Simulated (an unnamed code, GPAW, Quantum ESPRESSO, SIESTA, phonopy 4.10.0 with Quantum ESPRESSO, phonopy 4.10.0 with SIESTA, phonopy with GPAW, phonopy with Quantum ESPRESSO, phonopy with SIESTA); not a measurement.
**MgO (Periclase): bases and programs for finite displacements**

Wanted: supercells of MgO (Periclase) of one size, with several sources of forces.

Method: DFT PBE, plane waves, GBRV ultrasoft pseudopotentials (first level), in Quantum ESPRESSO 7.5.

Report form: the programs' logs are mostly left out.

The database entry behind the starting cell differs from later determinations by our own check (about 0.1 % long), so it need not match the best structure at ambient conditions.

## (1) The starting structure

It takes space group Fm-3m (No. 225, cubic). Conventional cell: a = 4.217 Å, b = 4.217 Å, c = 4.217 Å, α = 90.00°, β = 90.00°, γ = 90.00°. Mg has 6 O at 2.11 Å nearest. Nearest to O lie 6 Mg at 2.11 Å. Farther neighbours and most contacts between anions are not listed.

## (2) A probe with smearing

A cheap run with smearing and empty bands tells whether the crystal has a gap, which sets the smearing width and the k meshes later on.

This step: DFT PBE, scalar-relativistic, plane waves, PAW; PAW set soft_1 (unnamed code).

The input, input.yaml:

```yaml
crystal:
  lattice:
    - [-2.1085, 0.0, 2.1085]
    - [0.0, 2.1085, 2.1085]
    - [-2.1085, 2.1085, 0.0]
  atoms:
    - { symbol: Mg, position: [0.0, 0.0, 0.0] }
    - { symbol: O, position: [0.5, 0.5, 0.5] }
kpoints:
  mp_grid: { grid: [8, 8, 8] }
hamiltonian:
  xc: pbe
  pseudopotentials: { kind: paw, paw: { folder: soft_1 } }
scf:
  occupations: { method: gaussian, width: 0.1 }
output:
  forces: true
  stress: true
  eigenvalues: true
```

Launch:

```bash
dft run input.yaml --threads 4 --pin off --max-ram 9216MiB --backend cpu --events-out ev --progress --plain --runs-dir out
```

It took 0.29 s on 4 threads of Arm Neoverse V1, shared host; peak memory 0.27 GiB.

Worked out from the results:

```
pressure          : 4.172 GPa
gap on the k-mesh : 4.712 eV
volume per atom   : 9.374 Å³
```

A gap of 4.7 eV opens on this mesh, so the crystal is taken as an insulator; the start stands at 4.2 GPa.

## (3) Relaxing the cell, Quantum ESPRESSO PBE

A level has its own equilibrium cell, which is sought here; levels that aren't relaxed below take the first one's cell. Plane waves with GBRV ultrasoft potentials: the basis doesn't move with the atoms and converges with the cutoff.

This step: DFT PBE, plane waves, GBRV ultrasoft pseudopotentials (Quantum ESPRESSO 7.5).

The input, relax.py:

```python
import os
import numpy as np
from ase.io import read, write
from ase.calculators.espresso import Espresso, EspressoProfile
from ase.constraints import FixSymmetry
from ase.optimize import BFGS
from ase.filters import FrechetCellFilter

def calculator(label):
    return Espresso(profile=EspressoProfile(command='mpirun -n 4 pw.x -nk 4', pseudo_dir=os.path.abspath('pseudo')), directory=label,
                    pseudopotentials={'Mg': 'Mg.upf', 'O': 'O.upf'}, kpts=(8, 8, 8),
                    input_data=dict(ecutwfc=61.0, ecutrho=366.0, occupations='smearing', smearing='gaussian', degauss=0.002, conv_thr=1e-10,
                                    mixing_beta=0.7, electron_maxstep=200, tprnfor=True, tstress=True))

atoms = read('POSCAR')
atoms.set_constraint(FixSymmetry(atoms, symprec=1e-3))
atoms.calc = calculator('relax')
opt = BFGS(FrechetCellFilter(atoms), trajectory='relax.traj')
if not opt.run(fmax=0.002, steps=80):
    raise RuntimeError('relaxation not converged')
print('cell', atoms.cell.cellpar().round(4), 'volume per atom', round(atoms.get_volume() / len(atoms), 4))
```

The input, POSCAR:

```
Mg O 
 1.0000000000000000
    -2.1084999999999998    0.0000000000000000    2.1084999999999998
     0.0000000000000000    2.1084999999999998    2.1084999999999998
    -2.1084999999999998    2.1084999999999998    0.0000000000000000
 Mg  O  
   1   1
Direct
 -0.0000000000000000  0.0000000000000000 -0.0000000000000000
  0.5000000000000000  0.5000000000000000  0.5000000000000000
```

Launch:

```bash
python relax.py
```

The steps of the relaxation:

```csv
step,energy less that of the first step (eV),volume (Å³)
1,0.0000,18.75
2,-0.0024,18.85
3,-0.0068,19.25
4,-0.0069,19.26
```

```csv
"conventional cell, symmetrised",before,after,change
a (Å),4.217,4.255,+0.9 %
b (Å),4.217,4.255,+0.9 %
c (Å),4.217,4.255,+0.9 %
volume (Å³/atom),9.37,9.63,+2.7 %
```

The relaxed structure:

```
CELL_PARAMETERS angstrom
-2.12752 0.00000 2.12752
0.00000 2.12752 2.12752
-2.12752 2.12752 0.00000
ATOMIC_POSITIONS crystal
Mg 0.00000 0.00000 0.00000
O 0.50000 0.50000 0.50000
```

Worked out from the results:

| Item | Value |
| --- | --- |
| volume per atom | 9.630 Å³ |

The cutoff is raised for this step, since the stress converges more slowly than the forces and a low one would shrink the cell.

## (4) Displaced cells, Quantum ESPRESSO PBE (own cell)

Moving one atom of a 2×2×2 supercell by 0.02 Å and reading all forces gives a row of force constants; symmetry keeps the number of cells small.

The input, forces.py:

```python
import os
import numpy as np
from ase.io import read, write
from ase.calculators.espresso import Espresso, EspressoProfile
from glob import glob

def calculator(label):
    return Espresso(profile=EspressoProfile(command='mpirun -n 4 pw.x -nk 4', pseudo_dir=os.path.abspath('pseudo')), directory=label,
                    pseudopotentials={'Mg': 'Mg.upf', 'O': 'O.upf'}, kpts=(4, 4, 4),
                    input_data=dict(ecutwfc=45.0, ecutrho=270.0, occupations='smearing', smearing='gaussian', degauss=0.002, conv_thr=1e-10,
                                    mixing_beta=0.7, electron_maxstep=200, tprnfor=True, tstress=False))

forces = []
for name in sorted(glob('POSCAR-*')):
    atoms = read(name, format='vasp')
    atoms.calc = calculator(name.replace('POSCAR', 'disp'))
    forces.append(atoms.get_forces())
    print(name, 'energy', round(atoms.get_potential_energy(), 6), 'eV  largest force', round(float(abs(forces[-1]).max()), 5), 'eV/A', flush=True)
np.save('forces.npy', np.array(forces))
```

The input, POSCAR:

```
Mg O 
 1.0000000000000000
    -2.1275214999999998    0.0000000000000000    2.1275214999999998
     0.0000000000000000    2.1275214999999998    2.1275214999999998
    -2.1275214999999998    2.1275214999999998    0.0000000000000000
 Mg  O  
   1   1
Direct
 -0.0000000000000000  0.0000000000000000 -0.0000000000000000
  0.5000000000000000  0.5000000000000000  0.5000000000000000
```

The input, displace.py:

```python
import phonopy
from phonopy.interface.calculator import read_crystal_structure, write_supercells_with_displacements

cell, info = read_crystal_structure('POSCAR', interface_mode='vasp')
ph = phonopy.Phonopy(cell, supercell_matrix=[2, 2, 2], primitive_matrix='P')
ph.generate_displacements(distance=0.02)
write_supercells_with_displacements('vasp', ph.supercell, ph.supercells_with_displacements)
ph.save('phonopy_disp.yaml')
print(len(ph.supercells_with_displacements), 'displaced supercells of', len(ph.supercell), 'atoms')
```

Launch:

```bash
python displace.py
python forces.py
```

The largest force component is 0.15 eV/Å. The forces are taken at 45 Ry, well under the cutoff of the relaxation, so they carry a larger basis error.

## (5) From forces to phonons, Quantum ESPRESSO PBE (own cell)

Forces over shifts give the constants, symmetry fills in the rest, and the drift of the forces is removed so that the acoustic modes vanish at Γ. Only wavevectors that fit the supercell are exact.

The input, phonons.py:

```python
import numpy as np
import phonopy

ph = phonopy.load('phonopy_disp.yaml', produce_fc=False, is_nac=False)
f = np.load('forces.npy')
ph.forces = f - f.mean(axis=1, keepdims=True)
ph.produce_force_constants()
ph.symmetrize_force_constants()
ph.run_mesh([2, 2, 2], is_gamma_center=True)
for q, w, x in zip(ph.mesh.qpoints, ph.mesh.weights, ph.mesh.frequencies):
    print('q', np.round(q, 4), 'weight', w, 'THz', np.round(x, 3))
ph.run_mesh([15, 15, 15], is_gamma_center=True)
ph.run_thermal_properties(temperatures=[100, 300], cutoff_frequency=0.05)
for t, F, S, C in zip(*ph.thermal_properties.thermal_properties):
    print(f'T {t:.0f} K  F {F:.3f} kJ/mol  S {S:.3f} J/K/mol  Cv {C:.3f} J/K/mol')
```

Launch:

```bash
python phonons.py
```

Worked out from the results:

* share of modes beyond 3i cm⁻¹ on the dense interpolated mesh: 0
* lowest frequency on the path: 0 cm⁻¹
* highest optical zone-centre mode (no LO-TO term): 365.9 cm⁻¹
* lowest optical zone-centre mode: 365.9 cm⁻¹
* lowest mode on the q mesh (acoustic ones at the zone centre apart): 258.1 cm⁻¹

No LO-TO term; unit eigenvectors of the mass-weighted matrix. Modes at Γ, with each element's share of the kinetic energy:

```csv
mode,frequency (cm⁻¹),symmetry,Mg %,O %
1,0.0,T1u,60,40
2,0.0,T1u,60,40
3,0.0,T1u,60,40
4,365.9,T1u,40,60
5,365.9,T1u,40,60
6,365.9,T1u,40,60
```

Displacements in mode 4 (365.9 cm⁻¹), the largest set to 1:
```
Mg1  0.00  0.00 -0.66
O2   0.00  0.00  1.00
```

Frequencies (cm⁻¹) at each irreducible wavevector; negative means imaginary. Frequencies by wavevector:

```csv
q (fractions),star,mode 1,mode 2,mode 3,mode 4,mode 5,mode 6
0 0 0,1,0,0,0,365.9,365.9,365.9
-0.5 0 0,4,258.1,258.1,338.6,338.6,527,548.4
-0.5 -0.5 0,3,279.1,279.1,400.4,419.5,419.5,526.6
```

Phonopy, no LO-TO term. The phonon branches at the labelled points (cm⁻¹):

```csv
point,branch 1,branch 2,branch 3,branch 4,branch 5,branch 6
Γ,0,0,0,366,366,366
halfway,226,226,318,397,397,447
X,279,279,400,420,420,527
halfway,277,311,399,411,433,518
U,269,377,387,393,461,496
jump to K,269,377,387,393,461,496
halfway,170,267,345,381,410,478
Γ,0,0,0,366,366,366
halfway,166,166,359,361,361,477
L,258,258,339,339,527,548
halfway,267,319,364,409,472,519
W,322,371,371,406,472,472
halfway,300,315,397,414,435,511
X,279,279,400,420,420,527
```

Phonopy on the run's constants, 21x21x21 mesh, Gaussian sigma 4.2 cm-1. The phonon density of states by wavenumber; read off at these points; values in 1/cm⁻¹/cell:

```csv
wavenumber (cm⁻¹),Mg,O
0.0,2.0e-5,1.0e-5
20.0,0,0
40.0,9.4e-5,6.0e-5
60.0,9.5e-5,5.3e-5
80.0,3.7e-4,2.3e-4
100.0,7.1e-4,4.1e-4
120.0,7.1e-4,3.9e-4
140.0,0.00131,6.9e-4
160.0,0.00182,8.2e-4
180.0,0.00270,0.00115
200.0,0.00339,0.00122
220.0,0.00499,0.00141
240.0,0.00867,0.00182
260.0,0.0189,0.00191
265.8,0.0201,0.00234
280.0,0.0164,0.00219
300.0,0.00944,0.00112
317.3,0.00927,0.00125
320.0,0.00824,0.00118
340.0,0.00742,0.00745
354.1,0.00932,0.0198
360.0,0.0101,0.0188
380.0,0.00794,0.0181
400.0,0.0138,0.0165
420.0,0.00964,0.0134
440.0,0.00724,0.00877
460.0,0.00597,0.00761
480.0,0.00431,0.00663
500.0,0.00384,0.0207
520.0,0.00192,0.0102
540.0,4.1e-4,0.00368
560.0,0,1.0e-5
```

The lowest mode on the 2×2×2 mesh, acoustic ones at Γ apart, lies at 258 cm⁻¹.

## (6) Relaxing the cell, SIESTA PBE DZ

A level has its own equilibrium cell, which is sought here; levels that aren't relaxed below take the first one's cell. Strictly confined atomic orbitals (DZ) keep the basis small; forces then carry an error of the basis and a ripple from the real-space grid.

This step: DFT PBE, numerical atomic orbitals (DZ), PseudoDojo norm-conserving pseudopotentials converted to PSML (SIESTA 5.4.2).

The input, relax.py:

```python
import os
import numpy as np
from ase.io import read, write
from ase.units import Rydberg
from ase.calculators.siesta import Siesta
from ase.calculators.siesta.parameters import Species
from ase.constraints import FixSymmetry
from ase.optimize import BFGS
from ase.filters import FrechetCellFilter

def calculator(label):
    return Siesta(label='siesta', directory=label, command='mpirun -n 4 siesta < PREFIX.fdf > PREFIX.out', xc='PBE', basis_set='DZ',
                  energy_shift=0.005 * Rydberg, mesh_cutoff=800 * Rydberg, spin='non-polarized', pseudo_path=os.path.abspath('pseudo'), symlink_pseudos=True,
                  species=[Species(symbol=e, basis_set='DZ', pseudopotential=e + '.psml') for e in ['Mg', 'O']],
                  fdf_arguments={'kgrid.MonkhorstPack': ['8 0 0 0.0', '0 8 0 0.0', '0 0 8 0.0'], 'SCF.DM.Tolerance': 1e-6, 'MaxSCFIterations': 200, 'SCF.MustConverge': True,
                                 'ElectronicTemperature': '0.01 eV', 'SCF.Mixer.Weight': 0.2, 'SCF.Mixer.History': 8, 'Diag.ParallelOverK': True,
                                 'Grid.CellSampling': ['0.5 0.5 0.0', '0.5 0.0 0.5', '0.0 0.5 0.5']})

atoms = read('POSCAR')
atoms.set_constraint(FixSymmetry(atoms, symprec=1e-3))
atoms.calc = calculator('relax')
opt = BFGS(FrechetCellFilter(atoms), trajectory='relax.traj')
if not opt.run(fmax=0.002, steps=80):
    raise RuntimeError('relaxation not converged')
print('cell', atoms.cell.cellpar().round(4), 'volume per atom', round(atoms.get_volume() / len(atoms), 4))
```

POSCAR is that of step 4.

Launch:

```bash
python relax.py
```

Step by step:

```csv
step,energy less that of the first step (eV),volume (Å³)
1,0.0000,19.26
2,-0.0052,19.11
3,-0.0129,18.56
4,-0.0130,18.63
5,-0.0130,18.63
```

```csv
"conventional cell, symmetrised",before,after,change
a (Å),4.255,4.208,-1.1 %
b (Å),4.255,4.208,-1.1 %
c (Å),4.255,4.208,-1.1 %
volume (Å³/atom),9.63,9.31,-3.3 %
```

Final coordinates:

```xyz
2
Lattice="-2.1039 0.0000 2.1039 0.0000 2.1039 2.1039 -2.1039 2.1039 0.0000" Properties=species:S:1:pos:R:3 pbc="T T T"
Mg    0.0000    0.0000    0.0000
O    -2.1039    2.1039    2.1039
```

Numbers from this step:

* volume per atom: 9.313 Å³

Its volume is 3.3 % below that of the first level.

## (7) Forces on displaced supercells, SIESTA PBE DZ (own cell)

The input, forces.py:

```python
import os
import numpy as np
from ase.io import read, write
from ase.units import Rydberg
from ase.calculators.siesta import Siesta
from ase.calculators.siesta.parameters import Species
from glob import glob

def calculator(label):
    return Siesta(label='siesta', directory=label, command='mpirun -n 4 siesta < PREFIX.fdf > PREFIX.out', xc='PBE', basis_set='DZ',
                  energy_shift=0.005 * Rydberg, mesh_cutoff=800 * Rydberg, spin='non-polarized', pseudo_path=os.path.abspath('pseudo'), symlink_pseudos=True,
                  species=[Species(symbol=e, basis_set='DZ', pseudopotential=e + '.psml') for e in ['Mg', 'O']],
                  fdf_arguments={'kgrid.MonkhorstPack': ['4 0 0 0.0', '0 4 0 0.0', '0 0 4 0.0'], 'SCF.DM.Tolerance': 1e-6, 'MaxSCFIterations': 200, 'SCF.MustConverge': True,
                                 'ElectronicTemperature': '0.01 eV', 'SCF.Mixer.Weight': 0.2, 'SCF.Mixer.History': 8, 'Diag.ParallelOverK': True,
                                 'Grid.CellSampling': ['0.5 0.5 0.0', '0.5 0.0 0.5', '0.0 0.5 0.5']})

forces = []
for name in sorted(glob('POSCAR-*')):
    atoms = read(name, format='vasp')
    atoms.calc = calculator(name.replace('POSCAR', 'disp'))
    forces.append(atoms.get_forces())
    print(name, 'energy', round(atoms.get_potential_energy(), 6), 'eV  largest force', round(float(abs(forces[-1]).max()), 5), 'eV/A', flush=True)
np.save('forces.npy', np.array(forces))
```

The input, POSCAR:

```
Mg O 
 1.0000000000000000
    -2.1039022000000003    0.0000000000000000    2.1039022000000003
     0.0000000000000000    2.1039022000000003    2.1039022000000003
    -2.1039022000000003    2.1039022000000003    0.0000000000000000
 Mg  O  
   1   1
Direct
 -0.0000000000000000  0.0000000000000000 -0.0000000000000000
  0.5000000000000000  0.5000000000000000  0.5000000000000000
```

displace.py is that of step 4.

Launch:

```bash
python displace.py
python forces.py
```

Numbers from this step:

- net force left over, by displaced cell: 0.00264, 4.00e-5 eV/Å

The largest force components lie between 0.20 and 0.24 eV/Å.

## (8) From forces to phonons, SIESTA PBE DZ (own cell)

phonons.py is that of step 5.

Launch:

```bash
python phonons.py
```

Numbers from this step:

| Quantity | Value |
| --- | --- |
| highest optical zone-centre mode (no LO-TO term) | 465.8 cm⁻¹ |
| lowest optical zone-centre mode | 465.8 cm⁻¹ |
| lowest mode on the q mesh (acoustic ones at the zone centre apart) | 324.7 cm⁻¹ |

No LO-TO term; unit eigenvectors of the mass-weighted matrix. Modes at Γ, with each element's share of the kinetic energy:

```csv
mode,frequency (cm⁻¹),symmetry,Mg %,O %
1,0.0,T1u,60,40
2,0.0,T1u,60,40
3,0.0,T1u,60,40
4,465.8,T1u,40,60
5,465.8,T1u,40,60
6,465.8,T1u,40,60
```

Frequencies (cm⁻¹) at each irreducible wavevector; negative means imaginary. Frequencies by wavevector:

```csv
q (fractions),star,mode 1,mode 2,mode 3,mode 4,mode 5,mode 6
0 0 0,1,0,0,0,465.8,465.8,465.8
-0.5 0 0,4,324.7,324.7,409.6,409.6,611.7,627.5
-0.5 -0.5 0,3,350.5,350.5,506.8,506.8,551.9,625.1
```

Phonopy, no LO-TO term. The phonon branches at the labelled points (cm⁻¹):

```csv
point,branch 1,branch 2,branch 3,branch 4,branch 5,branch 6
Γ,0,0,0,466,466,466
halfway,255,255,394,490,490,554
X,350,350,507,507,552,625
halfway,353,387,494,517,548,611
U,358,460,464,534,538,572
jump to K,358,460,464,534,538,572
halfway,218,308,438,439,498,574
Γ,0,0,0,466,466,466
halfway,195,195,406,455,455,573
L,325,325,410,410,612,627
halfway,352,420,432,480,569,594
W,405,471,499,499,543,543
halfway,374,402,493,517,544,597
X,350,350,507,507,552,625
```

The phonon density of states has structure finer than the step of the table below, so its rows give means over 25 cm⁻¹, whole bins alone (the curve runs from -10 to 660 cm⁻¹). Peaks (cm⁻¹: height): Mg 352.7: 0.0135, 474.9: 0.0100, 538.2: 0.0139, 588.8: 0.00709; O 462.3: 0.0175, 593.0: 0.0144.

Phonopy on the run's constants, 21x21x21 mesh, Gaussian sigma 4.8 cm-1. The phonon density of states by wavenumber; means over each step; values in 1/cm⁻¹/cell:

```csv
wavenumber (cm⁻¹),Mg,O
25,1.9e-5,1.3e-5
50,8.2e-5,5.3e-5
75,2.6e-4,1.6e-4
100,2.8e-4,1.7e-4
125,5.8e-4,3.6e-4
150,9.2e-4,5.5e-4
175,0.00102,5.8e-4
200,0.00164,9.0e-4
225,0.00223,0.00113
250,0.00285,0.00131
275,0.00403,0.00169
300,0.00566,0.00191
325,0.00955,0.00221
350,0.0128,0.00265
375,0.00849,0.00189
400,0.00533,0.00197
425,0.00577,0.0120
450,0.00825,0.0163
475,0.00958,0.0165
500,0.00832,0.0144
525,0.0115,0.0110
550,0.00825,0.00657
575,0.00553,0.0105
600,0.00565,0.0117
625,0.00133,0.00347
```

The highest mode goes from 548 cm⁻¹ in the first level to 632 cm⁻¹, in a cell 3.3 % smaller, which alone would push it that way.

## (9) The two compared: Quantum ESPRESSO PBE GBRV ultrasoft 45 (own cell) and SIESTA PBE DZ (own cell)

Modes are matched by rank at each shared wavevector, so modes of unlike symmetry can be paired where their order differs.

Worked out from the results:

```
root-mean-square difference             : 88.94 cm⁻¹
largest difference                      : 132.4 cm⁻¹
root-mean-square difference on the path : 84.9 cm⁻¹
largest difference on the path          : 141.4 cm⁻¹
```

The 12 of 15 modes that differ most. Frequencies side by side:

```csv
q (reciprocal lattice),mode,Quantum ESPRESSO PBE GBRV ultrasoft 45 (own cell) (cm⁻¹),SIESTA PBE DZ (own cell) (cm⁻¹)
0 0 0,4,365.9,465.8
0 0 0,5,365.9,465.8
0 0 0,6,365.9,465.8
-0.5 0 0,3,338.6,409.6
-0.5 0 0,5,527,611.7
-0.5 0 0,6,548.4,627.5
-0.5 -0.5 0,1,279.1,350.5
-0.5 -0.5 0,2,279.1,350.5
-0.5 -0.5 0,3,400.4,506.8
-0.5 -0.5 0,4,419.5,506.8
-0.5 -0.5 0,5,419.5,551.9
-0.5 -0.5 0,6,526.6,625.1
```

Lines: Quantum ESPRESSO PBE GBRV ultrasoft 45 (own cell). Phonon branches along the path, in cm⁻¹:

(Unchanged from step 5.)

The same for SIESTA PBE DZ (own cell):

```csv
point,branch 1,branch 2,branch 3,branch 4,branch 5,branch 6
Γ,0,0,0,466,466,466
X,350,350,507,507,552,625
U,358,460,464,534,538,572
K,358,460,464,534,538,572
Γ,0,0,0,466,466,466
L,325,325,410,410,612,627
W,405,471,499,499,543,543
X,350,350,507,507,552,625
```

Differences on the mesh leave out the acoustic modes at Γ and count each listed wavevector once.

The largest difference on the solved modes is 132.4 cm⁻¹, 24 % of the first level's highest frequency, between 419 and 552 cm⁻¹ as paired by rank. With one functional a miss of this size is no scatter between programs: it points to the atomic-orbital basis or the pseudopotentials of the second run.

[end of part 1 of 2]

[Host names and launcher messages were left out of these logs when they were recorded.]

[Logs are printed without paths, hosts, clocks, repeated set-up lines and the standing remarks that a program may print on its own settings, such as how far it seeks lower states.]

[Hosts, paths, dates, database ids (printed as entryN), source tags and the programs' standing remarks are cut or masked in the printed files.]
